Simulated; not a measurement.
# From PBEsol to G0W0: CdBr2 (layers cut from the bulk crystal), part 2 of 2

How far does one-shot GW move the PBEsol gap of CdBr2 (layers cut from the bulk crystal)?

PBEsol, then G0W0 on it, plane waves, PAW. Known limits of the many-body steps: finite bands, screening cutoff and k mesh; no spin-orbit coupling in G0W0; d shells not analysed; screening cutoff under 40 eV in some runs.

So far. Step 3 (Bands along the symmetry lines): Over mesh and path the gap is 3.071 eV, direct, at k = Γ. The program's warnings for this run: xc potential rough in thin density.

## (4) One-shot GW

G0W0 replaces the xc potential by a self-energy built once from the orbitals of the start. Levels are corrected in the window of bands that the input names, at points of the mesh.

This step: G0W0 on PBEsol, plane waves, PAW.

The input, input.yaml:

```yaml
crystal:
  lattice:
    - [3.916923109, 0.0, 0.0]
    - [-1.9584615545, 3.392154917, 0.0]
    - [0.0, 0.0, 41.6]
  atoms:
    - { symbol: Br, position: [0.0, 0.0, 0.389218264] }
    - { symbol: Cd, position: [0.3333333333, 0.6666666667, 0.4270368517] }
    - { symbol: Br, position: [0.6666666667, 0.3333333333, 0.4646310689] }
    - { symbol: Br, position: [0.0, 0.0, 0.5353627557] }
    - { symbol: Cd, position: [0.6666666667, 0.3333333333, 0.572966404] }
    - { symbol: Br, position: [0.3333333333, 0.6666666667, 0.610781736] }
  periodic: [true, true, false]
kpoints:
  mp_grid: { grid: [6, 6, 1] }
hamiltonian:
  xc: pbesol
scf:
  occupations: { method: fixed }
  convergence: { dr2_threshold: 1.0e-10 }
gw:
  n_empty_bands: 657
  ecut_chi: 65.0
  qp_bands: [v2, c2]
  qp_kpoints: band_edges
  screening: { model: contour_deformation }
```

Run with:

```bash
> dft run input.yaml --threads 4 --pin off --max-ram 17510MiB --backend cpu --events-out ev --progress --plain --runs-dir out
```

Numbers of over 12 decimals in the logs are rounded to 6 here.

What it wrote:

```text
[...]
Crystal: 6 atoms, lattice volume = 552.731 Å³
Basis set: ecut = 420 eV, 10939 PW (Γ)
Bands: 41, of which v1, the nominal top of the filled ones, is band 34 counted from 1 (33 counted from 0)
Symmetry: 6 space group operations
[...]
k-points: 7 of 36 (time reversal used)
[...]
SCF iter   1: F=—  HF=-27319.109552 eV  |F-HF|=—  |Δ(HF+E_count)|=         —  Δρ=1.80e-3  dr2=2.01e-2  ethr=1.77e-3  ⟨swp⟩=6.7  Hψ=1342  notcnv=0  defer=35
[...]
SCF iter  11: F=-27319.109248 eV  HF=-27319.109248 eV  |F-HF|=2.22e-10  |Δ(HF+E_count)|=  2.00e-10  Δρ=4.34e-8  dr2=7.64e-12  ethr=1.00e-12  ⟨swp⟩=27.4  Hψ=2277  notcnv=0
SCF 1 converged in 11 iterations: F = -27319.109248 eV  dr2 = 7.64e-12
[...]
G₀W₀ screening: q 1/7
[... further progress lines ...]
SCF converged after 11 iterations
Free energy (F): -27319.109248 eV
[...]
Internal energy: -27319.109248 eV  (E = F + TS)
E sigma→0 (E₀):  -27319.109248 eV
Fermi energy:    -7.080619 eV
[...]
--- Band table (eV; the first three rows and the last of 7) ---
  k-point 0: bands = [... 30 lower, -7.1684, -7.1684, -7.0806, -7.0806, -4.0095, -3.2693, -1.8428 (-1.8428°), -1.8391 (-1.8391°), ... 3 higher]
  k-point 1: bands = [... 30 lower, -7.7882, -7.3555, -7.2345, -7.1072, -3.1530, -2.8421, -0.9976 (-0.9976°), -0.9436 (-0.9436°), ... 3 higher]
  k-point 2: bands = [... 30 lower, -7.7579, -7.3476, -7.3339, -7.1664, -3.1091, -2.8655, -1.1796, -0.8423, ... 3 higher]
  k-point 6: bands = [... 30 lower, -7.8964, -7.6555, -7.6487, -7.4048, -2.6844, -2.6471, -0.0501, 0.1652, ... 3 higher]
  ° read free of the cell's end (the report's vacuum.weakly_bound_levels)
--- G₀W₀: contour deformation, 6 samples at zero and on the imaginary axis and 2 off it, 36 q-points, 657 empty bands' worth ---
  eigenvalues of the whole cell's RPA ε∞ on this k-mesh (on a slab, of 1 + 4πα/V) = 1.2154, 2.0043, 2.0043; static W/v taken at q = 0 is 0.625073
  gw.qp_kpoints: band_edges: 7 of 7 stored k-points solved, in 1 pass; an edge of the gap read off the rows below is read off those points alone
    ik  band        ε_KS         Σx   Σc(E_QP)       V_xc       Z   E_QP_lin       E_QP  E_QP is
     0    33     -7.0806   -21.5953     2.4491   -18.2052  0.7816    -8.0360    -8.0216  root
     0    34     -7.0806   -21.5953     2.4491   -18.2052  0.7816    -8.0360    -8.0216  root
     0    35     -4.0095    -9.5737    -3.0996   -13.6418  0.8243    -3.0322    -3.0411  root
     0    36     -3.2693   -10.2299    -3.1478   -14.4354  0.8176    -2.1992    -2.2116  root
     1    33     -7.2345   -21.1868     2.4666   -17.7512  0.7787    -8.2194    -8.2033  root
     1    34     -7.1072   -21.3277     2.4349   -17.9502  0.7811    -8.0643    -8.0499  root
     1    35     -3.1530   -10.6593    -3.2405   -15.0021  0.8138    -2.0372    -2.0508  root
     1    36     -2.8421   -10.8437    -3.3442   -15.3480  0.8101    -1.6656    -1.6821  root
     2    33     -7.3339   -20.8921     2.5175   -17.3827  0.7787    -8.3429    -8.3257  root
     2    34     -7.1664   -21.3443     2.4640   -17.9231  0.7805    -8.1386    -8.1234  root
     2    35     -3.1091    -9.9792    -3.4330   -14.5494  0.8126    -1.9567    -1.9719  root
     2    36     -2.8655   -10.1036    -3.4890   -14.7559  0.8104    -1.6854    -1.7023  root
     3    33     -7.3736   -21.0777     2.5477   -17.5190  0.7781    -8.4029    -8.3846  root
     3    34     -7.1967   -21.4333     2.4852   -17.9830  0.7803    -8.1772    -8.1617  root
     3    35     -3.4533    -9.3853    -3.3562   -13.8169  0.8169    -2.3652    -2.3780  root
     3    36     -3.2256    -9.7016    -3.3955   -14.2091  0.8145    -2.0994    -2.1136  root
     4    33     -7.4911   -20.6564     2.5168   -17.1383  0.7779    -8.5103    -8.4923  root
     4    34     -7.1848   -21.0202     2.4690   -17.5853  0.7797    -8.1663    -8.1506  root
     4    35     -2.7078   -10.8535    -3.5082   -15.5775  0.8063    -1.4729    -1.4920  root
     4    36     -2.5888   -11.0998    -3.5291   -15.8636  0.8044    -1.3336    -1.3541  root
     5    33     -7.4448   -20.9463     2.5530   -17.3736  0.7771    -8.4833    -8.4644  root
     5    34     -7.3082   -21.0764     2.5189   -17.5684  0.7788    -8.3143    -8.2973  root
     5    35     -2.9366   -10.2035    -3.4544   -14.8221  0.8100    -1.7558    -1.7724  root
     5    36     -2.7801   -10.3853    -3.5011   -15.0786  0.8080    -1.5697    -1.5879  root
     6    33     -7.6487   -20.6397     2.5889   -17.0313  0.7751    -8.6877    -8.6680  root
     6    34     -7.4048   -20.9511     2.5405   -17.4055  0.7776    -8.4279    -8.4099  root
     6    35     -2.6844   -10.3667    -3.5307   -15.0993  0.8070    -1.4637    -1.4825  root
     6    36     -2.6471   -10.5229    -3.5457   -15.2861  0.8059    -1.4101    -1.4297  root
```

Wall time 17 min (4 threads of Arm Neoverse V2, shared host); peak memory 9.8 GiB.

Numbers from this step:

| Property | Result |
| --- | --- |
| bands summed | 691 |
| plane waves in the screening matrix | 709 |
| q-points in the mesh | 36 |
| G0W0 gap over the corrected points | 4.980 eV |
| k of the valence top | 0, 0, 0 |
| k of the conduction bottom | 0, 0, 0 |
| starting gap on the mesh | 3.071 eV |
| Z at the valence top | 0.7816 |
| Z at the conduction bottom | 0.8243 |
| least direct G0W0 gap over the corrected points | 4.980 eV |

Over all 7 irreducible mesh points the G0W0 gap is 4.980 eV, direct, at k = Γ. The PBEsol gap of this run on the mesh is 3.071 eV. The two states that bound the G0W0 gap lie that far apart at the start, so the correction of the gap is 4.980 − 3.071 = +1.909 eV.

Labels follow the order of the start: v1 is the top filled band, c1 the lowest empty one; levels that stay degenerate share a row, the window can cut a multiplet, doubted levels are not marked in this list, bands outside the window were not corrected, and the list may be a part of the corrected levels. Levels before and after the correction, in eV, zero at the valence-band top of each column:

```
           conduction bottom  valence top
Kohn-Sham               3.07         0.00
     G0W0               4.98         0.00
```

```
             level  occupation  energy (eV)
Kohn-Sham  Γ v2-v1           2        0.000
Kohn-Sham     Γ c1           0        3.071
Kohn-Sham     Γ c2           0        3.811
     G0W0  Γ v2-v1           2        0.000
     G0W0     Γ c1           0        4.980
     G0W0     Γ c2           0        5.810
```

The parts of the quasiparticle energy for the two states that bound the G0W0 gap, in eV on the run's own scale (QP = start + Σx + Σc − Vxc, with Σc at the quasiparticle energy):

| edge | k | band | start | Σx | Σc | Vxc | Z | QP |
| --- | --- | --- | --- | --- | --- | --- | --- | --- |
| valence top | Γ | 33 | −7.081 | −21.595 | 2.449 | −18.205 | 0.782 | −8.022 |
| conduction bottom | Γ | 35 | −4.010 | −9.574 | −3.100 | −13.642 | 0.824 | −3.041 |

## (5) Spin-orbit coupling

This run has two-component orbitals with spin-orbit coupling.

This step: DFT, PBEsol with spin-orbit coupling, plane waves, PAW.

input.yaml, the sections that differ from step 4:

```yaml
kpoints:
  mp_grid: { grid: [6, 6, 1] }
  band_path:
    path: [[0.0, 0.0, 0.0], [0.5, 0.0, 0.0], [0.3333333333, 0.3333333333, 0.0]]
    npoints: 1
scf:
  occupations: { method: fixed }
  n_extra_bands: 12
magnetization:
  noncollinear: true
  spin_orbit: true
output:
  eigenvalues: true
  forces: true
  stress: true
# crystal, hamiltonian: as in step 4
# gw: removed
```

What it wrote:

```text
[...]
non-collinear run that drives no moment, with spin-orbit: no starting moment large enough to seed its density (crystal.atoms[].spin), no starting occupations that ask for one, no magnetisation constraint and no magnetic field, so the semilocal B_xc is pinned to zero
Crystal: 6 atoms, lattice volume = 552.731 Å³
Basis set: ecut = 420 eV, 10939 PW (Γ), exchange–correlation on 54×54×576 points (8 copies of the dense FFT grid, shifted against one another)
Bands: 80, of which v1, the nominal top of the filled ones, is band 68 counted from 1 (67 counted from 0)
Symmetry: 6 space group operations + 6 with time reversal
[...]
k-points: 7 of 36 (time reversal used)
Projection manifold: j_resolved (fully-relativistic pseudo-atomic orbitals)
[...]
SCF iter   1: F=—  HF=-27326.659818 eV  |F-HF|=—  |Δ(HF+E_count)|=         —  Δρ=1.41e-2  dr2=2.69e0  dr2_m=0.00e0 (ungated)  ethr=3.10e-3  |M|=0.00e0 ∫|m|=0.00e0 μB  |m|>n=0.0e0 m-floor=0.0e0 τ_xc=0.0e0  β_m=0.30  ⟨swp⟩=7.7  Hψ=2396  notcnv=0  defer=56
[...]
spin=Noncollinear: Resta preconditioning applied to the charge; magnetization (m_x, m_y, m_z) channels mix plain (no charge-response kernel on spin).
SCF iter   2: F=—  HF=-27325.969201 eV  |F-HF|=—  |Δ(HF+E_count)|=   6.91e-1  Δρ=7.96e-3  dr2=5.63e-1  dr2_m=0.00e0 (ungated)  ethr=3.10e-3  |M|=0.00e0 ∫|m|=0.00e0 μB  |m|>n=0.0e0 m-floor=0.0e0 τ_xc=0.0e0  β_m=0.42  ⟨swp⟩=3.6  Hψ=1032  notcnv=0  defer=56
[...]
SCF iter   9: F=-27325.800200 eV  HF=-27325.800200 eV  |F-HF|=1.91e-8  |Δ(HF+E_count)|=   1.33e-7  Δρ=1.65e-6  dr2=3.21e-8  dr2_m=0.00e0 (ungated)  ethr=1.47e-10  |M|=0.00e0 ∫|m|=0.00e0 μB  |m|>n=0.0e0 m-floor=0.0e0 τ_xc=0.0e0  ⟨swp⟩=32.4  Hψ=4895  notcnv=0
SCF 1 converged in 9 iterations: F = -27325.800200 eV  dr2 = 3.21e-8
[...]
SCF converged after 9 iterations
Magnetization: |M| = 0.0000 μB,  M = (+0.0000, +0.0000, +0.0000) μB
Absolute magnetization: 0.0000 μB (∫|m|)
  site 0: m = (+0.0000, +0.0000, +0.0000) μB, |m| = 0.0000 μB  (R = 1.14 Å)
  site 1: m = (+0.0000, +0.0000, +0.0000) μB, |m| = 0.0000 μB  (R = 1.13 Å)
  site 2: m = (+0.0000, +0.0000, +0.0000) μB, |m| = 0.0000 μB  (R = 1.13 Å)
  site 3: m = (+0.0000, +0.0000, +0.0000) μB, |m| = 0.0000 μB  (R = 1.13 Å)
  site 4: m = (+0.0000, +0.0000, +0.0000) μB, |m| = 0.0000 μB  (R = 1.13 Å)
  site 5: m = (+0.0000, +0.0000, +0.0000) μB, |m| = 0.0000 μB  (R = 1.14 Å)
Free energy (F): -27325.800200 eV
[...]
Internal energy: -27325.800200 eV  (E = F + TS)
E sigma→0 (E₀):  -27325.800200 eV
Fermi energy:    -6.914714 eV
[...]
--- Forces (eV/Å), atoms counted from 1 ---
  atom   1  Br    -0.00000000    -0.00000000    -0.05143363
  atom   2  Cd     0.00000000     0.00000000    -0.05258693
  atom   3  Br     0.00000000     0.00000000    -0.02627732
  atom   4  Br     0.00000000     0.00000000     0.02637890
  atom   5  Cd    -0.00000000     0.00000000     0.05265074
  atom   6  Br    -0.00000000    -0.00000000     0.05126118
  max |Σ_I F_I| component: 7.07e-6 eV/Å
--- 2D stress c σ (N/m, compression-positive) ---
        1.517245       0.000000       0.000000
        0.000000       1.517245       0.000000
        0.000000       0.000000       0.000000
  P = ½ c Tr σ = 1.5172 N/m
--- Band table (eV; the first three rows and the last of 7) ---
  k-point 0: bands = [... 64 lower, -7.0036, -7.0036, -6.9147, -6.9147, -4.0012, -4.0012, -3.2602, -3.2602, ... 8 higher]
  k-point 1: bands = [... 64 lower, -7.2001, -7.1963, -7.0554, -7.0551, -3.1466, -3.1438, -2.8373, -2.8335, ... 8 higher]
  k-point 2: bands = [... 64 lower, -7.2988, -7.2615, -7.0881, -7.0790, -3.1079, -3.0976, -2.8663, -2.8534, ... 8 higher]
  k-point 6: bands = [... 64 lower, -7.5983, -7.5863, -7.4058, -7.3740, -2.6828, -2.6815, -2.6439, -2.6387, ... 8 higher]
  ° read free of the cell's end (the report's vacuum.weakly_bound_levels)
```

Wall time 39 s (4 threads); peak memory 2.9 GiB; 2.6 min of CPU time.

This step gave:

* gap: 2.913 eV
* valence top at: Γ
* conduction bottom at: Γ
* least direct gap: 2.913 eV
* cell height: 41.6 Å
* thickness between outer atoms: 9.217 Å
* ionisation potential (top face): 6.913 eV
* electron affinity (top face): 3.999 eV

Over mesh and listed points the gap is 2.913 eV, direct, at k = Γ. PBEsol+SOC against PBEsol: 2.913 − 3.071 = −0.158 eV, with the same mesh, set of files (read in its fully relativistic form for the spin-orbit run) and cutoff, and both edges at the same k points. The spin-orbit run sees mesh and listed points alone, so its gap is an upper bound: the coupling can move an edge off these points, the more so as this crystal has no centre of inversion, and the change over the zone, its sign included where it is small, is not known.

## (6) Side by side

Each gap is the least one over the points named; times are wall times on shared hosts, not benchmarks. A G0W0 time includes the run's own self-consistent start. Runs with listed points see these and the mesh alone, so an edge that moves elsewhere is missed. Rows marked * are further runs, not shown as steps, whose inputs differ from the G0W0 step on the same start in the columns given; solver thresholds can differ too.

| level | mesh | files, cutoff | bands summed, screening | points | gap (eV) | valence top | conduction bottom | least direct gap (eV) | time |
| --- | --- | --- | --- | --- | --- | --- | --- | --- | --- |
| PBEsol | 6×6×1 | soft_2 PAW, 420 eV | - | mesh and path | 3.071 | Γ | Γ | 3.071 | 11 s |
| PBEsol+SOC | 6×6×1 | soft_2 PAW, 420 eV | - | mesh and listed points | 2.913 | Γ | Γ | 2.913 | 39 s |
| G0W0@PBEsol* | 6×6×1 | soft_2 PAW, 420 eV | 305, 36 eV | all 7 irreducible mesh points | 5.004 | Γ | Γ | 5.004 | 2.9 min |
| G0W0@PBEsol | 6×6×1 | soft_2 PAW, 420 eV | 691, 65 eV | all 7 irreducible mesh points | 4.980 | Γ | Γ | 4.980 | 17 min |

## (7) Summary of results

| Quantity | Value |
| --- | --- |
| PBEsol gap over mesh and path | 3.071 eV, direct, at k = Γ |
| G0W0@PBEsol gap over all 7 irreducible mesh points | 4.980 eV, direct, at k = Γ |
| PBEsol+SOC gap over mesh and listed points | 2.913 eV |
| GW settings | 6×6×1 mesh, 657 empty bands, screening to 65 eV |
| known limits | finite bands, screening cutoff and k mesh; no spin-orbit coupling in G0W0; d shells not analysed; screening cutoff under 40 eV in some runs |

What this shows: Over all 7 irreducible mesh points the G0W0 gap is 4.980 eV, direct, at k = Γ. The PBEsol gap of this run on the mesh is 3.071 eV. The two states that bound the G0W0 gap lie that far apart at the start, so the correction of the gap is 4.980 − 3.071 = +1.909 eV. The valence state moves by −8.022 − (−7.081) = −0.941 eV and the conduction state by −3.041 − (−4.010) = +0.969 eV, on the run's own scale; with 305 bands the edge states move by −0.732 and +1.200 eV, so the split between the edges depends on the bands and cutoff. Both edges that PBEsol shows over mesh and path lie at k points where levels were corrected. Levels at other points were not corrected, so a lower G0W0 gap elsewhere in the zone is not ruled out. From 305 bands and 36 eV to 691 bands and 65 eV the gap moves by 4.980 − 5.004 = −0.024 eV; bands and screening cutoff rise together, so their parts are not told apart. Two runs can't test a law of convergence, so the limit is not known. PBEsol+SOC against PBEsol: 2.913 − 3.071 = −0.158 eV, with the same mesh, set of files (read in its fully relativistic form for the spin-orbit run) and cutoff, and both edges at the same k points. The spin-orbit run sees mesh and listed points alone, so its gap is an upper bound: the coupling can move an edge off these points, the more so as this crystal has no centre of inversion, and the change over the zone, its sign included where it is small, is not known. What spin-orbit coupling does to the G0W0 levels was not computed, so no sum with the G0W0 gap is formed. The G0W0 runs are scalar-relativistic. One-shot GW is known to converge slowly in bands for compounds with shallow d shells. The cell holds Cd; the filling of the d shell and its place against the gap were not analysed here. No pair of G0W0 runs that differ in the mesh alone is shown (6×6×1 is a supercell whose nearest images lie 24 Å apart), so the error from the mesh is not known here. G0W0 is shown with one set of atomic data (soft_2 PAW), so the error from the files is not known here. A screening cutoff under 40 eV is crude: G0W0@PBEsol with 305 bands at 36 eV.

[Paths, hosts, dates, memory and timing lines, banners, echoed tables and standing remarks are left out of the program output.]

[Logs are printed without paths, hosts, clocks, repeated set-up lines and the standing remarks that a program may print on its own settings, such as how far it seeks lower states.]

[Runs of the session that timed out or met a known fault of the program may be left out.]

[Cells called generated may have been cut or substituted from an entry of the Crystallography Open Database or the Materials Project.]

[Hosts, paths, dates, database ids (printed as entryN), source tags and the programs' standing remarks are cut or masked in the printed files.]
